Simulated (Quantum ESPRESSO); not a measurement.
# NaCrO2: orders under biaxial strain, part 2 of 2

Wanted: the trend of the moments of NaCrO2 with biaxial strain.

Quantum ESPRESSO 7.5; PBE with U = 3.5 eV on Cr d (ortho-atomic projectors); plane waves with GBRV 1.5 PBE potentials, no spin-orbit coupling.

So far, absolute magnetization (μB): step 2 (biaxial 0.96, ferro +) 3.08.

## Step 4: Biaxial 0.96, no spin polarisation

pw.in reads:

```
&CONTROL
  calculation = 'scf'
  prefix = 'pwscf'
  outdir = './tmp'
  pseudo_dir = './pseudo'
  disk_io = 'nowf'
  tprnfor = .true.
  tstress = .true.
/
&SYSTEM
  ibrav = 0
  celldm(1) = 8
  nat = 4
  ntyp = 3
  ecutwfc = 40
  ecutrho = 280
  nbnd = 26
  occupations = 'smearing'
  smearing = 'fd'
  degauss = 0.00367493
/
&ELECTRONS
  conv_thr = 8d-09
  electron_maxstep = 150
  mixing_beta = 0.3
/
ATOMIC_SPECIES
Na     22.9898 na_pbe_v1.5.uspp.F.UPF
Cr     51.9961 cr_pbe_v1.5.uspp.F.UPF
O      15.9990 o_pbe_v1.2.uspp.F.UPF
CELL_PARAMETERS alat
   0.3370326543270    0.1945859305322    1.2570930612542
  -0.3370326543270    0.1945859305322    1.2570930612542
   0.0000000000000   -0.3891718610644    1.2570930612542
ATOMIC_POSITIONS crystal
Na      0.5000000000    0.5000000000    0.5000000000
Cr      0.0000000000    0.0000000000    0.0000000000
O       0.2671962800    0.2671962800    0.2671962800
O       0.7328037200    0.7328037200    0.7328037200
K_POINTS automatic
8 8 8 0 0 0
HUBBARD {ortho-atomic}
U Cr-3d 3.5000
```

Launch:

```console
$ OMP_NUM_THREADS=1 mpirun -n 4 pw.x -nk 4 -in pw.in > pw.out
```

Output:

```text
     [... lines left out ...]
Program PWSCF v.7.5 starts
     [... lines left out ...]
     number of atoms/cell      =            4
     [... lines left out ...]
     number of electrons       =        35.00
     number of Kohn-Sham states=           26
     kinetic-energy cutoff     =      40.0000  Ry
     charge density cutoff     =     280.0000  Ry
     scf convergence threshold =      8.0E-09
     [... lines left out ...]
     12 Sym. Ops., with inversion, found
     [... lines left out ...]
     number of k points=    65  Fermi-Dirac smearing, width (Ry)=  0.0037
     [... lines left out ...]
     iteration # 17     ecut=    40.00 Ry     beta= 0.30
     [... lines left out ...]
     Tr[ns(  2)] =   4.31395
     [... lines left out ...]
     the Fermi energy is    12.1224 ev
!    total energy              =    -335.33968007 Ry
     estimated scf accuracy    <          1.4E-09 Ry
     smearing contrib. (-TS)   =      -0.00223405 Ry
     [... lines left out ...]
     convergence has been achieved in  17 iterations
     [... lines left out ...]
     Total force =     0.073981     Total SCF correction =     0.000038
     [... lines left out ...]
          total   stress  (Ry/bohr**3)                   (kbar)     P=      173.87
     [... lines left out ...]
```

Wall time 44 s (4 MPI ranks of Arm Neoverse V1, shared host); peak memory 0.37 GiB.

Numbers from this step:

* smearing term TS: 0.03040 eV
* pressure: 17.39 GPa
* final state: non-magnetic (no spin polarisation)

## Step 5: Biaxial 1.04, ferro +

pw.in: that of step 4 with these lines changed.

```diff
@@ -16,3 +16,3 @@
   ecutrho = 280
-  nbnd = 26
+  nbnd = 27
   occupations = 'smearing'
@@ -20,2 +20,6 @@
   degauss = 0.00367493
+  nspin = 2
+  starting_magnetization(1) = 0
+  starting_magnetization(2) = 0.2143
+  starting_magnetization(3) = 0
 /
@@ -31,5 +35,5 @@
 CELL_PARAMETERS alat
-   0.3370326543270    0.1945859305322    1.2570930612542
-  -0.3370326543270    0.1945859305322    1.2570930612542
-   0.0000000000000   -0.3891718610644    1.2570930612542
+   0.3651187088543    0.2108014247432    1.2570930612542
+  -0.3651187088543    0.2108014247432    1.2570930612542
+   0.0000000000000   -0.4216028494865    1.2570930612542
 ATOMIC_POSITIONS crystal
```

Output:

```text
     [... lines left out ...]
Program PWSCF v.7.5 starts
     [... lines left out ...]
     number of atoms/cell      =            4
     [... lines left out ...]
     number of electrons       =        35.00
     number of Kohn-Sham states=           27
     kinetic-energy cutoff     =      40.0000  Ry
     charge density cutoff     =     280.0000  Ry
     scf convergence threshold =      8.0E-09
     [... lines left out ...]
     12 Sym. Ops., with inversion, found
     [... lines left out ...]
     number of k points=    65  Fermi-Dirac smearing, width (Ry)=  0.0037
     [... lines left out ...]
     iteration # 13     ecut=    40.00 Ry     beta= 0.30
     [... lines left out ...]
     Magnetic moment per site  (integrated on atomic sphere of radius R)
     atom   1 (R=0.234)  charge=  8.0146  magn= -0.0015
     atom   2 (R=0.202)  charge= 11.0791  magn=  2.6099
     atom   3 (R=0.202)  charge=  5.6579  magn= -0.0493
     atom   4 (R=0.202)  charge=  5.6579  magn= -0.0493
     [... lines left out ...]
     Tr[ns(  2)] (up, down, total) =   3.60503  0.51268  4.11771
     [... lines left out ...]
     the Fermi energy is     9.3429 ev
!    total energy              =    -335.57808191 Ry
     estimated scf accuracy    <          5.4E-09 Ry
     smearing contrib. (-TS)   =      -0.00000000 Ry
     [... lines left out ...]
     total magnetization       =     3.00 Bohr mag/cell
     absolute magnetization    =     3.26 Bohr mag/cell
     convergence has been achieved in  13 iterations
     [... lines left out ...]
     Total force =     0.019696     Total SCF correction =     0.000006
     [... lines left out ...]
          total   stress  (Ry/bohr**3)                   (kbar)     P=      -46.21
     [... lines left out ...]
```

Elapsed: 76 s, on 4 MPI ranks; peak memory 0.48 GiB.

Read from the output:

| Property | Result |
| --- | --- |
| smearing term TS | 1.42e-13 eV |
| pressure | -4.621 GPa |
| magnetization | 3 μB |
| absolute magnetization | 3.264 μB |
| final state | ferromagnetic |
| largest moment | 2.610 μB |

## Step 6: An input with a fault

One input was spoiled on purpose, to see how the program answers.

pw.in: that of step 5 with these lines changed.

```diff
@@ -11,3 +11,2 @@
   ibrav = 0
-  celldm(1) = 8
   nat = 4
@@ -21,2 +20,3 @@
   nspin = 2
+  noncolin = .true.
   starting_magnetization(1) = 0
@@ -27,3 +27,3 @@
   conv_thr = 8d-09
-  electron_maxstep = 150
+  electron_maxstep = 75
   mixing_beta = 0.3
@@ -34,6 +34,6 @@
 O      15.9990 o_pbe_v1.2.uspp.F.UPF
-CELL_PARAMETERS alat
-   0.3651187088543    0.2108014247432    1.2570930612542
-  -0.3651187088543    0.2108014247432    1.2570930612542
-   0.0000000000000   -0.4216028494865    1.2570930612542
+CELL_PARAMETERS angstrom
+   1.4862500000    0.8580870000    5.3218000000
+  -1.4862500000    0.8580870000    5.3218000000
+   0.0000000000   -1.7161740000    5.3218000000
 ATOMIC_POSITIONS crystal
```

Output:

```text
     [... lines left out ...]
Program PWSCF v.7.5 starts
     Error in routine iosys (1):
     noncolin .and. nspin==2 are conflicting flags
 %%%%%%%%%%%%%%%%%%%%%%%%%%%%%%%%%%%%%%%%%%%%%%%%%%%%%%%%%%%%%%%%%%%%%%%%%%%%%%
     stopping ...
```

Wall time 0.49 s (4 MPI ranks); peak memory 0.05 GiB.

The program refused the input before any cycle.

The program's message: “iosys (1): noncolin .and. nspin==2 are conflicting flags”

The fault put into the input: nspin and noncolin together.

## Step 7: The series

The runs not shown differ from these in the moved quantity alone.

States, by row:

```csv
biaxial,ferro +,"antiferro q=(1/2,1/2,1/2) +-",no spin polarisation
0.96,ferromagnetic,antiferromagnetic,non-magnetic
0.98,ferromagnetic,antiferromagnetic,non-magnetic
1,ferromagnetic,antiferromagnetic,non-magnetic
1.02,ferromagnetic,antiferromagnetic,non-magnetic
1.04,ferromagnetic,antiferromagnetic,non-magnetic
```

Table of largest site moment by biaxial:

```csv
biaxial (factor),ferro + (μB),"antiferro q=(1/2,1/2,1/2) +- (μB)"
0.9600,2.44,2.44
0.9800,2.48,2.48
1.0000,2.52,2.52
1.0200,2.57,2.57
1.0400,2.61,2.61
```

The energy less that of the parallel start by biaxial; values in meV a seeded atom:

```csv
biaxial (factor),"antiferro q=(1/2,1/2,1/2) +-",no spin polarisation
0.9600,-0.125,2814
0.9800,-0.117,2949
1.0000,0.00799,3059
1.0200,0.0519,3149
1.0400,-0.0513,3222
```

Table of energy over the lowest by biaxial; values in meV an atom:

```csv
biaxial (factor),ferro +,"antiferro q=(1/2,1/2,1/2) +-",no spin polarisation
0.9600,115,115,818
0.9800,50.3,50.3,788
1.0000,13.3,13.4,778
1.0200,0,0.0130,787
1.0400,7.06,7.05,813
```

## Step 8: Outcome

| Quantity | Value |
| --- | --- |
| moment, parallel start | 2.44 to 2.61 μB |
| states met from these starts | antiferromagnetic and ferromagnetic |

In words: The moment of the parallel start goes from 2.44 μB at 0.96 to 2.61 μB at 1.04. The net moment of the cell goes from 3 to 3 μB. The radius of the spheres follows the nearest distance, so part of the change of the site moments is the spheres'. The largest moment of the start antiferro q=(1/2,1/2,1/2) +- lies between 2.44 and 2.61 μB.

[Logs and program files are shortened in this print: banners, set-up blocks, solver, clock and traceback lines can be left out without a mark of their own.]

[Logs are printed without paths, hosts, clocks, repeated set-up lines and the standing remarks that a program may print on its own settings, such as how far it seeks lower states.]

[Hosts, paths, dates, database ids (printed as entryN), source tags and the programs' standing remarks are cut or masked in the printed files.]

[Where a cell is said to come from a database of computed structures, the database is the Materials Project.]
